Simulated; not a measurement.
# Charge state −1 of P_Mg in MgF2 (P4_2/mnm)

Aim: the structure, spin and electronic states of P_Mg in MgF2 (P4_2/mnm) with charge −1. The model is a cell of 72 host atoms with 1 Mg taken out and 1 P put in.

Calculated with an electronic-structure code; plane-wave PAW DFT, PBEsol; relaxation and single points of a defect supercell at fixed charge in a uniform background.

### Step 1. The starting structure

The cell holds 72 atoms: 23 Mg, 48 F and 1 P. Its edges and angles: a = 9.279 Å, b = 9.279 Å, c = 9.191 Å, α = 90.0°, β = 90.0°, γ = 90.0°. It derives from MgF2 (space group P4_2/mnm). Nearest the centre at fractional (0.500, 0.500, 0.667): P68 at 0.00 Å, F15 at 1.99 Å, F71 at 1.99 Å, F28 at 2.00 Å, F54 at 2.00 Å, F34 at 2.00 Å, F48 at 2.00 Å, Mg62 at 3.06 Å. The cell carries charge −1.

Screening for the image-charge correction: ε∞ = (2.03, 2.03, 2.06), ε0 = (5.73, 5.73, 4.84), from a response run on this crystal (DFPT, PBEsol) at that run's own cell.

The cell's shortest repeat is 9.2 Å.

### Step 2. Relaxing the atoms, PBEsol

Each atom starts 0.05 Å or so off its site in a random direction: a symmetric start keeps its symmetry, and would miss off-centre moves and Jahn–Teller distortions. Forces are taken at one point at (¼, ¼, ¼). The cell holds 1 electron more than the neutral one, with a uniform background that keeps it neutral on the whole.

qm1.relax/input.yaml reads:

```yaml
crystal:
  lattice:
    - [9.27873723, 0.0, 0.0]
    - [0.0, 9.27873723, 0.0]
    - [0.0, 0.0, 9.19092355]
  atoms:
    - { symbol: Mg, position: [0.25, 0.25, 0.16666667] }
    - { symbol: Mg, position: [0.0, 0.0, 0.0] }
    - { symbol: F, position: [0.34826869, 0.34826869, 0.0] }
    - { symbol: F, position: [0.40173131, 0.09826869, 0.16666667] }
    - { symbol: F, position: [0.15173131, 0.15173131, 0.0] }
    - { symbol: F, position: [0.09826869, 0.40173131, 0.16666667] }
    - { symbol: Mg, position: [0.25, 0.25, 0.5] }
    - { symbol: Mg, position: [0.0, 0.0, 0.33333333] }
    - { symbol: F, position: [0.34826869, 0.34826869, 0.33333333] }
    - { symbol: F, position: [0.40173131, 0.09826869, 0.5] }
    - { symbol: F, position: [0.15173131, 0.15173131, 0.33333333] }
    - { symbol: F, position: [0.09826869, 0.40173131, 0.5] }
    - { symbol: Mg, position: [0.25, 0.25, 0.83333333] }
    - { symbol: Mg, position: [0.0, 0.0, 0.66666667] }
    - { symbol: F, position: [0.34826869, 0.34826869, 0.66666667] }
    - { symbol: F, position: [0.40173131, 0.09826869, 0.83333333] }
    - { symbol: F, position: [0.15173131, 0.15173131, 0.66666667] }
    - { symbol: F, position: [0.09826869, 0.40173131, 0.83333333] }
    - { symbol: Mg, position: [0.25, 0.75, 0.16666667] }
    - { symbol: Mg, position: [0.0, 0.5, 0.0] }
    - { symbol: F, position: [0.34826869, 0.84826869, 0.0] }
    - { symbol: F, position: [0.40173131, 0.59826869, 0.16666667] }
    - { symbol: F, position: [0.15173131, 0.65173131, 0.0] }
    - { symbol: F, position: [0.09826869, 0.90173131, 0.16666667] }
    - { symbol: Mg, position: [0.25, 0.75, 0.5] }
    - { symbol: Mg, position: [0.0, 0.5, 0.33333333] }
    - { symbol: F, position: [0.34826869, 0.84826869, 0.33333333] }
    - { symbol: F, position: [0.40173131, 0.59826869, 0.5] }
    - { symbol: F, position: [0.15173131, 0.65173131, 0.33333333] }
    - { symbol: F, position: [0.09826869, 0.90173131, 0.5] }
    - { symbol: Mg, position: [0.25, 0.75, 0.83333333] }
    - { symbol: Mg, position: [0.0, 0.5, 0.66666667] }
    - { symbol: F, position: [0.34826869, 0.84826869, 0.66666667] }
    - { symbol: F, position: [0.40173131, 0.59826869, 0.83333333] }
    - { symbol: F, position: [0.15173131, 0.65173131, 0.66666667] }
    - { symbol: F, position: [0.09826869, 0.90173131, 0.83333333] }
    - { symbol: Mg, position: [0.75, 0.25, 0.16666667] }
    - { symbol: Mg, position: [0.5, 0.0, 0.0] }
    - { symbol: F, position: [0.84826869, 0.34826869, 0.0] }
    - { symbol: F, position: [0.90173131, 0.09826869, 0.16666667] }
    - { symbol: F, position: [0.65173131, 0.15173131, 0.0] }
    - { symbol: F, position: [0.59826869, 0.40173131, 0.16666667] }
    - { symbol: Mg, position: [0.75, 0.25, 0.5] }
    - { symbol: Mg, position: [0.5, 0.0, 0.33333333] }
    - { symbol: F, position: [0.84826869, 0.34826869, 0.33333333] }
    - { symbol: F, position: [0.90173131, 0.09826869, 0.5] }
    - { symbol: F, position: [0.65173131, 0.15173131, 0.33333333] }
    - { symbol: F, position: [0.59826869, 0.40173131, 0.5] }
    - { symbol: Mg, position: [0.75, 0.25, 0.83333333] }
    - { symbol: Mg, position: [0.5, 0.0, 0.66666667] }
    - { symbol: F, position: [0.84826869, 0.34826869, 0.66666667] }
    - { symbol: F, position: [0.90173131, 0.09826869, 0.83333333] }
    - { symbol: F, position: [0.65173131, 0.15173131, 0.66666667] }
    - { symbol: F, position: [0.59826869, 0.40173131, 0.83333333] }
    - { symbol: Mg, position: [0.75, 0.75, 0.16666667] }
    - { symbol: Mg, position: [0.5, 0.5, 0.0] }
    - { symbol: F, position: [0.84826869, 0.84826869, 0.0] }
    - { symbol: F, position: [0.90173131, 0.59826869, 0.16666667] }
    - { symbol: F, position: [0.65173131, 0.65173131, 0.0] }
    - { symbol: F, position: [0.59826869, 0.90173131, 0.16666667] }
    - { symbol: Mg, position: [0.75, 0.75, 0.5] }
    - { symbol: Mg, position: [0.5, 0.5, 0.33333333] }
    - { symbol: F, position: [0.84826869, 0.84826869, 0.33333333] }
    - { symbol: F, position: [0.90173131, 0.59826869, 0.5] }
    - { symbol: F, position: [0.65173131, 0.65173131, 0.33333333] }
    - { symbol: F, position: [0.59826869, 0.90173131, 0.5] }
    - { symbol: Mg, position: [0.75, 0.75, 0.83333333] }
    - { symbol: P, position: [0.5, 0.5, 0.66666667] }
    - { symbol: F, position: [0.84826869, 0.84826869, 0.66666667] }
    - { symbol: F, position: [0.90173131, 0.59826869, 0.83333333] }
    - { symbol: F, position: [0.65173131, 0.65173131, 0.66666667] }
    - { symbol: F, position: [0.59826869, 0.90173131, 0.83333333] }
  host:
    repeats: [2, 2, 3]
    atoms:
      - { symbol: Mg, position: [0.5, 0.5, 0.5] }
      - { symbol: Mg, position: [0.0, 0.0, 0.0] }
      - { symbol: F, position: [0.69653738, 0.69653738, 0.0] }
      - { symbol: F, position: [0.80346262, 0.19653738, 0.5] }
      - { symbol: F, position: [0.30346262, 0.30346262, 0.0] }
      - { symbol: F, position: [0.19653738, 0.80346262, 0.5] }
total_charge: -1
basis:
  ecutwfc: 420
  xc_grid: 2
hamiltonian:
  xc: pbesol
  pseudopotentials: { kind: paw, paw: { folder: soft_1 }, xc_functional: pbe }
kpoints:
  mp_grid: { grid: [1, 1, 1], shift: [0.25, 0.25, 0.25] }
scf:
  occupations: { method: fixed }
  max_iter: 60
output:
  forces: true
  charged_corrections:
    epsilon: [2.03, 2.03, 2.06]
    static_epsilon: [5.73, 5.73, 4.84]
    defect_position: [0.5, 0.5, 0.666667]
relax:
  f_tol: 0.02
  max_steps: 80
  random_displacement: { amplitude: 0.05, seed: 5015 }
checkpoint:
  write: "../qm1.relax.run"
  compress: false
  write_wavefunctions: true
  write_every: 100000
```

Command:

```sh
$ dft run input.yaml --threads 4 --pin off --max-ram 15073MiB --backend cpu --events-out ev --progress --plain --runs-dir out
```

Numbers of over 12 decimals in the logs are rounded to 6 here.

What it wrote:

```text
[... repeated set-up lines and file paths are left out, and long positions are rounded to six places ...]
Engine: dft, aarch64-unknown-linux-gnu
Pseudopotentials: kind: paw
Pseudopotential: Mg, paw, valence charge 10, recommended cutoff 420 eV (normal), soft_1/Mg.paw
Pseudopotential: F, paw, valence charge 7, recommended cutoff 420 eV (normal), soft_1/F.paw
Pseudopotential: P, paw, valence charge 5, recommended cutoff 420 eV (normal), soft_1/P.paw
Functional definition: PBEsol
  exchange = pbesol_x
  correlation = pbesol_c
Crystal: 72 atoms, lattice volume = 791.292 Å³
Basis set: ecut = 420 eV, 15483 PW (Γ), exchange–correlation on 128×128×128 points (8 copies of the dense FFT grid, shifted against one another)
Bands: 358, of which v1, the nominal top of the filled ones, is band 286 counted from 1 (285 counted from 0)
Symmetry: 1 space group operations
k-points: 1
Non-local potential: Mg, projectors of the file, l = 0: 3, l = 1: 2, l = 2: 1
Non-local potential: F, projectors of the file, l = 0: 2, l = 1: 2, l = 2: 1
Non-local potential: P, projectors of the file, l = 0: 2, l = 1: 2, l = 2: 1
PAW form: soft (Blöchl's): semilocal exchange-correlation on the pseudo side does not see the compensation charge
PAW frozen core: Mg, regenerated for the run's functional, and the local potential with it (the file was generated under x = pbe(κ = 0.804, μ = 0.219515), c = pbe(β = 0.066725))
PAW frozen core: F, regenerated for the run's functional, and the local potential with it (the file was generated under x = pbe(κ = 0.804, μ = 0.219515), c = pbe(β = 0.066725))
PAW frozen core: P, regenerated for the run's functional, and the local potential with it (the file was generated under x = pbe(κ = 0.804, μ = 0.219515), c = pbe(β = 0.066725))
PAW one-centre angular grid: Mg, 110 points (default); XC on 64 Gauss nodes
PAW one-centre angular grid: F, 110 points (default); XC on 64 Gauss nodes
PAW one-centre angular grid: P, 110 points (default); XC on 64 Gauss nodes
Initial density: superposition of atomic densities (chi_scale 0.1, normalization cell, long waves kept (reshape's long-wave potential 0.35 eV rms))
Initial wavefunctions: pseudopotential atomic-orbital guess
Functional: x = pbesol(κ = 0.804, μ = 0.123457), c = pbesol(β = 0.046)
SCF iter   1: F=—  HF=-83266.274468 eV  |F-HF|=—  |Δ(HF+E_count)|=         —  Δρ=1.16e-1  dr2=8.13e1  ethr=3.10e-3  ⟨swp⟩=4.0  Hψ=1208  notcnv=0  defer=70
preconditioner: auto → Resta (q_TF=auto, 2.585 Å⁻¹)  ε∞=3.7  [insulator: Δε(μ)=1.084 eV  Ē_g=13.675 eV  n_scr=250 (ndim 8)  ℏωp=22.6 eV  f_vac=0.004  ε∞_Penn≈3.7]
SCF iter   2: F=—  HF=-83242.307794 eV  |F-HF|=—  |Δ(HF+E_count)|=    2.40e1  Δρ=4.69e-2  dr2=1.78e1  ethr=3.10e-3  ⟨swp⟩=3.0  Hψ=653  notcnv=0  defer=70
SCF iter   3: F=—  HF=-83239.957253 eV  |F-HF|=—  |Δ(HF+E_count)|=    2.35e0  Δρ=2.78e-2  dr2=1.02e1  ethr=3.10e-3  ⟨swp⟩=4.0  Hψ=653  notcnv=0  defer=68
SCF iter   4: F=—  HF=-83239.101973 eV  |F-HF|=—  |Δ(HF+E_count)|=   8.55e-1  Δρ=1.67e-2  dr2=4.88e0  ethr=1.77e-3  ⟨swp⟩=3.0  Hψ=536  notcnv=0  defer=70
SCF iter   5: F=—  HF=-83238.371372 eV  |F-HF|=—  |Δ(HF+E_count)|=   7.31e-1  Δρ=1.04e-2  dr2=1.77e0  ethr=8.52e-4  ⟨swp⟩=2.0  Hψ=386  notcnv=0  defer=70
SCF iter   6: F=—  HF=-83238.133246 eV  |F-HF|=—  |Δ(HF+E_count)|=   2.38e-1  Δρ=5.15e-3  dr2=6.58e-1  ethr=3.10e-4  ⟨swp⟩=3.0  Hψ=298  notcnv=0  defer=70
SCF iter   7: F=—  HF=-83238.125412 eV  |F-HF|=—  |Δ(HF+E_count)|=   7.83e-3  Δρ=5.43e-3  dr2=4.71e-1  ethr=1.15e-4  ⟨swp⟩=2.0  Hψ=384  notcnv=0  defer=70
SCF iter   8: F=—  HF=-83238.114521 eV  |F-HF|=—  |Δ(HF+E_count)|=   1.09e-2  Δρ=5.09e-3  dr2=3.39e-1  ethr=8.23e-5  ⟨swp⟩=3.0  Hψ=298  notcnv=0  defer=70
SCF iter   9: F=—  HF=-83238.110252 eV  |F-HF|=—  |Δ(HF+E_count)|=   4.27e-3  Δρ=3.45e-3  dr2=1.72e-1  ethr=5.93e-5  ⟨swp⟩=1.0  Hψ=292  notcnv=0  defer=70
SCF iter  10: F=—  HF=-83238.110381 eV  |F-HF|=—  |Δ(HF+E_count)|=   1.29e-4  Δρ=4.29e-3  dr2=2.93e-1  ethr=3.01e-5  ⟨swp⟩=2.0  Hψ=295  notcnv=0  defer=70
SCF iter  11: F=—  HF=-83238.107548 eV  |F-HF|=—  |Δ(HF+E_count)|=   2.83e-3  Δρ=1.38e-3  dr2=3.00e-2  ethr=3.01e-5  ⟨swp⟩=1.0  Hψ=292  notcnv=0  defer=70
SCF iter  12: F=—  HF=-83238.107426 eV  |F-HF|=—  |Δ(HF+E_count)|=   1.21e-4  Δρ=1.30e-3  dr2=2.74e-2  ethr=5.24e-6  ⟨swp⟩=1.0  Hψ=292  notcnv=0  defer=70
SCF iter  13: F=—  HF=-83238.107102 eV  |F-HF|=—  |Δ(HF+E_count)|=   3.24e-4  Δρ=5.83e-4  dr2=5.24e-3  ethr=4.78e-6  ⟨swp⟩=1.0  Hψ=292  notcnv=0  defer=70
SCF iter  14: F=—  HF=-83238.108830 eV  |F-HF|=—  |Δ(HF+E_count)|=   1.73e-3  Δρ=2.68e-4  dr2=1.11e-3  ethr=9.16e-7  ⟨swp⟩=2.0  Hψ=391  notcnv=0  defer=70
SCF iter  15: F=—  HF=-83238.108814 eV  |F-HF|=—  |Δ(HF+E_count)|=   1.56e-5  Δρ=1.26e-4  dr2=2.77e-4  ethr=1.94e-7  ⟨swp⟩=2.0  Hψ=334  notcnv=0  defer=70
SCF iter  16: F=—  HF=-83238.108810 eV  |F-HF|=—  |Δ(HF+E_count)|=   4.09e-6  Δρ=3.87e-5  dr2=2.51e-5  ethr=4.85e-8  ⟨swp⟩=2.0  Hψ=337  notcnv=0  defer=70
SCF iter  17: F=-83238.108810 eV  HF=-83238.108810 eV  |F-HF|=9.25e-8  |Δ(HF+E_count)|=   2.67e-7  Δρ=4.01e-6  dr2=2.29e-7  ethr=1.75e-9  ⟨swp⟩=4.0  Hψ=844  notcnv=0
SCF 1 converged in 17 iterations: F = -83238.108810 eV  dr2 = 2.29e-7
  greatest PAW one-centre occupation: 1.000 electrons in one spin orbital (limit 2), on the Mg atom at site 13 (counted from 0), in its partial waves of l = 0
relax step   1: F+E_penalty+E_count = -83238.10880975 eV  Δ(F+E_penalty+E_count) = +0.000e0 eV  max|allowed force component| = 2.189e0 eV/Å  Δτ_max = 0.0000 Å  (17 SCF iters, dr2 threshold 1.00e-5 eV, accepted)
[... the SCF cycles and remarks between the steps are left out from here to the last step ...]
relax step   2: F+E_penalty+E_count = -83239.36553103 eV  Δ(F+E_penalty+E_count) = -1.257e0 eV  max|allowed force component| = 2.356e0 eV/Å  Δτ_max = 0.1105 Å  (14 SCF iters, dr2 threshold 1.00e-4 eV, accepted)
relax step   3: F+E_penalty+E_count = -83240.96407572 eV  Δ(F+E_penalty+E_count) = -1.599e0 eV  max|allowed force component| = 2.283e0 eV/Å  Δτ_max = 0.1936 Å  (8 SCF iters, dr2 threshold 1.00e-4 eV, accepted)
relax step   4: F+E_penalty+E_count = -83241.91095628 eV  Δ(F+E_penalty+E_count) = -9.469e-1 eV  max|allowed force component| = 9.786e-1 eV/Å  Δτ_max = 0.1932 Å  (6 SCF iters, dr2 threshold 1.00e-4 eV, accepted)
relax step   5: F+E_penalty+E_count = -83242.33638721 eV  Δ(F+E_penalty+E_count) = -4.254e-1 eV  max|allowed force component| = 4.774e-1 eV/Å  Δτ_max = 0.2000 Å  (6 SCF iters, dr2 threshold 1.00e-4 eV, accepted)
relax step   6: F+E_penalty+E_count = -83242.53231351 eV  Δ(F+E_penalty+E_count) = -1.959e-1 eV  max|allowed force component| = 3.074e-1 eV/Å  Δτ_max = 0.0982 Å  (5 SCF iters, dr2 threshold 4.19e-5 eV, accepted)
relax step   7: F+E_penalty+E_count = -83242.52706294 eV  Δ(F+E_penalty+E_count) = +5.251e-3 eV  max|allowed force component| = 3.324e-1 eV/Å  Δτ_max = 0.2000 Å  (7 SCF iters, dr2 threshold 2.25e-5 eV, rejected (line search))
relax step   8: F+E_penalty+E_count = -83242.62179854 eV  Δ(F+E_penalty+E_count) = -8.949e-2 eV  max|allowed force component| = 1.129e-1 eV/Å  Δτ_max = 0.0974 Å  (8 SCF iters, accepted)
relax step   9: F+E_penalty+E_count = -83242.63594034 eV  Δ(F+E_penalty+E_count) = -1.414e-2 eV  max|allowed force component| = 6.327e-2 eV/Å  Δτ_max = 0.1000 Å  (7 SCF iters, dr2 threshold 1.72e-6 eV, accepted)
relax step  10: F+E_penalty+E_count = -83242.64796101 eV  Δ(F+E_penalty+E_count) = -1.202e-2 eV  max|allowed force component| = 3.283e-2 eV/Å  Δτ_max = 0.1500 Å  (7 SCF iters, dr2 threshold 5.40e-7 eV, accepted)
relax step  11: F+E_penalty+E_count = -83242.64377037 eV  Δ(F+E_penalty+E_count) = +4.191e-3 eV  max|allowed force component| = 5.909e-2 eV/Å  Δτ_max = 0.1218 Å  (7 SCF iters, rejected (line search))
relax step  12: F+E_penalty+E_count = -83242.64997271 eV  Δ(F+E_penalty+E_count) = -2.012e-3 eV  max|allowed force component| = 5.371e-3 eV/Å  Δτ_max = 0.0304 Å  (7 SCF iters, accepted)
SCF iter   1: F=—  HF=-83242.648461 eV  |F-HF|=—  |Δ(HF+E_count)|=         —  Δρ=8.97e-4  dr2=2.03e-3  ethr=3.68e-6  ⟨swp⟩=5.0  Hψ=693  notcnv=0  defer=70
SCF iter   2: F=—  HF=-83242.648288 eV  |F-HF|=—  |Δ(HF+E_count)|=   1.72e-4  Δρ=4.49e-4  dr2=5.18e-4  ethr=3.55e-7  ⟨swp⟩=2.0  Hψ=582  notcnv=0  defer=70
SCF iter   3: F=—  HF=-83242.648319 eV  |F-HF|=—  |Δ(HF+E_count)|=   3.03e-5  Δρ=5.99e-5  dr2=1.71e-5  ethr=9.05e-8  ⟨swp⟩=2.0  Hψ=504  notcnv=0  defer=69
SCF iter   4: F=—  HF=-83242.649939 eV  |F-HF|=—  |Δ(HF+E_count)|=   1.62e-3  Δρ=3.28e-5  dr2=4.93e-6  ethr=2.99e-9  ⟨swp⟩=2.0  Hψ=504  notcnv=0  defer=69
SCF iter   5: F=—  HF=-83242.649938 eV  |F-HF|=—  |Δ(HF+E_count)|=   5.13e-7  Δρ=6.92e-6  dr2=2.87e-7  ethr=8.63e-10  ⟨swp⟩=2.0  Hψ=477  notcnv=0  defer=69
SCF iter   6: F=—  HF=-83242.649938 eV  |F-HF|=—  |Δ(HF+E_count)|=   1.29e-7  Δρ=5.40e-6  dr2=1.46e-7  ethr=1.75e-11  ⟨swp⟩=5.0  Hψ=1134  notcnv=0
SCF iter   7: F=-83242.649938 eV  HF=-83242.649938 eV  |F-HF|=2.90e-9  |Δ(HF+E_count)|=   2.56e-8  Δρ=6.74e-7  dr2=2.91e-9  ethr=1.75e-11  ⟨swp⟩=4.0  Hψ=1033  notcnv=0
SCF 13 converged in 7 iterations: F = -83242.649938 eV  dr2 = 2.91e-9
relax step  13: F+E_penalty+E_count = -83242.64993817 eV  Δ(F+E_penalty+E_count) = +3.455e-5 eV  max|allowed force component| = 1.813e-2 eV/Å  Δτ_max = 0.0250 Å  (7 SCF iters, accepted)
NSCF: frozen V_eff on 1 k-points
the band table was solved once a step of the walk had ended and its energy, with any forces and stress, was formed, with the checks that follow a solve (1483 applications of the Hamiltonian). They found nothing against the state; [...]
SCF converged after 7 iterations
Free energy (F): -83242.649938 eV
Harris-Foulkes:  -83242.649938 eV  (|F-HF|=2.90e-9)
Internal energy: -83242.649938 eV  (E = F + TS)
E sigma→0 (E₀):  -83242.649938 eV
Fermi energy:    7.443899 eV
--- Per-component energies (eV) ---
  E_band       = -9530.548864
  E_kinetic    = 11256.743654
  E_local      = -65595.662520  (includes V_loc(G=0)·N_el)
  E_nonlocal   = 8730.226544
  E_hartree    = 23076.301208
  E_xc         = -4359.908570
  E_vxc        = -5599.558461  (∫ρ·V_xc dr)
  E_paw        = -16727.599425  (= ΣΔE_a)
  E_vpaw       = -4474.932773  (= ΣTr[D̂ρ^β])
  E_aug_tail   = 0.029906  (compensation charges beyond the density's cutoff)
  E_ewald      = -39626.217913
  E_core_change = 3.437177  (= ΣΔE_core)
  E_smearing   = -0.000000  (= −TS)
  E_closure    = -0.000000  (closes the sum)
  E_deformation_potential = -12.832888  (in the stress; not in F)
  Σ components = -83242.649938   (vs F -83242.649938, Δ=0.00e0)
--- Forces (eV/Å), atoms counted from 1 ---
  atom   1  Mg    -0.00005561     0.00003346     0.00072588
  atom   2  Mg    -0.00159950     0.00058081     0.00356441
  [... 12 atoms left out ...]
  atom  15  F     -0.00094946    -0.00057095    -0.00365108
  [... 12 atoms left out ...]
  atom  28  F     -0.00077641    -0.00174196     0.00492254
  [... 5 atoms left out ...]
  atom  34  F      0.01812500    -0.00917509    -0.00111297
  atom  35  F      0.00085445    -0.00184403    -0.00473050
  [... 12 atoms left out ...]
  atom  48  F     -0.01658993     0.00474579     0.00186085
  [... 5 atoms left out ...]
  atom  54  F      0.00234900    -0.00104215    -0.00555361
  [... 1 atom left out ...]
  atom  56  Mg    -0.00405939     0.00505061    -0.00316944
  [... 5 atoms left out ...]
  atom  62  Mg     0.00288530    -0.00471055     0.00286502
  [... 5 atoms left out ...]
  atom  68  P     -0.00001106    -0.00001714     0.00101352
  [... 2 atoms left out ...]
  atom  71  F      0.00044770    -0.00065572     0.00301159
  [... 1 atom left out ...]
  max |Σ_I F_I| component: 5.04e-6 eV/Å
--- Charged-cell corrections in eV (Makov–Payne, q = -1.000 e, ε = [5.730, 5.730, 4.840]) ---
  F (periodic)     = -83242.649938  (uncorrected; the corrections below are reported, never added to it)
  E_corr1          = +0.406973  (monopole, q²α_M/2ε̄L, of the cell on which ε is isotropic)
  F Makov-Payne    = -83242.242965  (F + E_corr1; no measured alignment; for a localised charge, not one spread in a band: unchecked)
  no potential alignment in this run, which stands beside a crystal: run the host's input off dft write-host-input, and read the two finished runs by dft place-levels (neither reads a slab, a wire or a sheet, whose cell leaves a vacuum)
--- Band table (eV) ---
  k-point 0: bands = ["-68.3979", "-68.3963", "-68.3859", "-68.3805", [... 350 left out ...] "17.7943", "17.8077", "17.8655", "17.9115"]
--- Relaxed structure (13 steps of the walk, 11 accepted, 0 SCFs on fresh bases) ---
  F+E_penalty+E_count = -83242.64993817 eV   max|allowed force component| = 1.813e-2 eV/Å
  atoms:
    - { symbol: Mg, position: [0.252091, 0.250394, 0.169576] }
    - { symbol: Mg, position: [0.000339, -0.003116, 0.001633] }
    [... 12 atoms left out ...]
    - { symbol: F, position: [0.339807, 0.345824, 0.672324] }
    [... 12 atoms left out ...]
    - { symbol: F, position: [0.397795, 0.599277, 0.490670] }
    [... 5 atoms left out ...]
    - { symbol: F, position: [0.337462, 0.594791, 0.912186] }
    - { symbol: F, position: [0.145243, 0.657327, 0.667263] }
    [... 12 atoms left out ...]
    - { symbol: F, position: [0.663004, 0.405994, 0.421858] }
    [... 5 atoms left out ...]
    - { symbol: F, position: [0.602192, 0.401043, 0.843259] }
    [... 1 atom left out ...]
    - { symbol: Mg, position: [0.492580, 0.501801, 3.056747905433918e-5] }
    [... 5 atoms left out ...]
    - { symbol: Mg, position: [0.507534, 0.498450, 0.333994] }
    [... 5 atoms left out ...]
    - { symbol: P, position: [0.499907, 0.500104, 0.666909] }
    [... 2 atoms left out ...]
    - { symbol: F, position: [0.660111, 0.654452, 0.661594] }
    [... 1 atom left out ...]
```

Wall time 2.9 min (4 threads of Arm Neoverse V1, shared host); peak memory 1.8 GiB; 11 min of CPU time.

Relaxation path:

| step | energy less that of the first step (eV) | largest force component (eV/Å) |
| --- | --- | --- |
| 1 | 0.0000 | 2.1888 |
| 2 | -1.2567 | 2.3562 |
| 3 | -2.8553 | 2.2834 |
| 4 | -3.8021 | 0.9786 |
| 5 | -4.2276 | 0.4774 |
| 6 | -4.4235 | 0.3074 |
| 7 | -4.4183 | 0.3324 |
| 8 | -4.5130 | 0.1129 |
| 9 | -4.5271 | 0.0633 |
| 10 | -4.5392 | 0.0328 |
| 11 | -4.5350 | 0.0591 |
| 12 | -4.5412 | 0.0054 |
| 13 | -4.5411 | 0.0181 |

Relaxation steps 7, 11 were tried and not accepted.

The atoms that moved most (Å, from the sites as typed, ahead of the random displacement, the mean shift of all atoms taken out):

| atom | dx | dy | dz | length |
| --- | --- | --- | --- | --- |
| F48 | 0.601 | 0.038 | -0.721 | 0.939 |
| F34 | -0.596 | -0.034 | 0.722 | 0.937 |
| F45 | 0.362 | -0.269 | -0.100 | 0.462 |
| F23 | -0.361 | 0.269 | 0.099 | 0.461 |
| F65 | -0.067 | 0.147 | -0.030 | 0.164 |
| F3 | 0.066 | -0.146 | 0.029 | 0.163 |
| F6 | 0.114 | 0.097 | -0.047 | 0.156 |
| F58 | -0.113 | -0.096 | 0.047 | 0.156 |

The largest force component ends at 0.0181 eV/Å, within the tolerance of 0.02 eV/Å. The energy fell by 4.54 eV, counted from the randomly displaced start.

Neighbours of P68 at the end:

| atom | distance (Å) |
| --- | --- |
| F15 | 2.064 |
| F71 | 2.065 |
| F28 | 2.090 |
| F54 | 2.091 |
| F48 | 2.850 |
| F34 | 2.851 |
| Mg62 | 3.061 |
| Mg56 | 3.062 |

Among the bonds that opened: F34–P68 2.00 to 2.85 Å; F48–P68 2.00 to 2.85 Å.

(Part 1 of 2 ends here.)

[Logs are printed without paths, hosts, clocks, repeated set-up lines and the standing remarks that a program may print on its own settings, such as how far it seeks lower states.]

[Hosts, paths, dates, database ids (printed as entryN), source tags and the programs' standing remarks are cut or masked in the printed files.]

[A defect's name tells the site on which it was built; relaxed atoms can leave that site.]

[For some hosts the program warned that the k-mesh of the response run may be too coarse for force constants and the static dielectric constant; such warnings are not shown here.]
